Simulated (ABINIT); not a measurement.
Two runs on WS2 (Tungstenite).

```xyz
6
Lattice="3.1532 0.0000 0.0000 -1.5766 2.7308 0.0000 0.0000 0.0000 12.3230" Properties=species:S:1:pos:R:3 pbc="T T T"
W     0.0000    1.8205    3.0808
W     1.5766    0.9103    9.2423
S     0.0000    1.8205    7.6711
S     1.5766    0.9103    1.5096
S     0.0000    1.8205   10.8134
S     1.5766    0.9103    4.6519
```

The cell and positions come from the Crystallography Open Database and are kept as given unless a step says otherwise. Spin-orbit coupling is left out unless a run names it.

The first (ABINIT, G0W0 on PBE, norm-conserving files, 3×3×1 mesh, 391 bands, screening to 179.6 eV, Godby-Needs plasmon pole) moved the gap on the mesh from 1.31 eV to 1.97 eV.

Q: What gap does the second give (ABINIT, G0W0 on PBE, norm-conserving files, 3×3×1 mesh, 391 bands, screening to 179.6 eV, contour deformation)?

1.88 eV, that is −0.08 eV from the first. These two treatments agree here; that need not hold for other pole counts or grids.

A denser mesh or path gives a starting gap of 0.98 eV: the GW mesh misses a band edge, so its gaps are not the fundamental one.

The 3×3×1 mesh is coarse for this cell, which bears on the long-range parts of exchange and screening.

Wall times in the study that this comes from, which may hold more runs than are used here (ABINIT, PBE, WS2, 6 atoms, cutoff 31 Ha):

| run | k-mesh | bands | screening cutoff | frequencies | hardware | wall time |
| --- | --- | --- | --- | --- | --- | --- |
| SCF | 6×6×2 | – | – | – | 8 MPI ranks of Arm Neoverse V2, shared host | 24 s |
| states at fixed density | 3×3×1 | 429 | – | – | 3 MPI ranks × 2 threads of Arm Neoverse V2, overloaded host | 12 min |
| screening | 3×3×1 | 391 | 6.6 Ha | plasmon pole | 8 MPI ranks of Arm Neoverse V2, shared host | 62 s |
| G0W0 self-energy | 3×3×1 | 391 | 6.6 Ha | plasmon pole | 8 MPI ranks of Arm Neoverse V2, shared host | 2.6 min |
| screening | 3×3×1 | 391 | 6.6 Ha | – | 8 MPI ranks of Arm Neoverse V2, shared host | 5.1 min |
| G0W0 self-energy | 3×3×1 | 391 | 6.6 Ha | contour deformation | 8 MPI ranks of Arm Neoverse V2, shared host | 2 min |

Each time is that of one step. Some steps read the files of earlier runs, which need not all be listed here.

[Paths, hosts, dates, memory and timing lines, banners, echoed tables and standing remarks are left out of the program output.]

[Logs are printed without paths, hosts, clocks, repeated set-up lines and the standing remarks that a program may print on its own settings, such as how far it seeks lower states.]

[Runs of the session that timed out or met a known fault of the program may be left out.]

[Hosts, paths, dates, database ids (printed as entryN), source tags and the programs' standing remarks are cut or masked in the printed files.]

[G0W0 gaps are taken among the corrected bands and points alone; a level outside them can change the order at an edge.]

[Where the unnamed code stands beside ABINIT at settings called matched, ABINIT's density can come from a denser mesh and the files from another edition; pairs whose starting gaps differed by over 0.03 eV were left out, so agreement reads better than it is.]
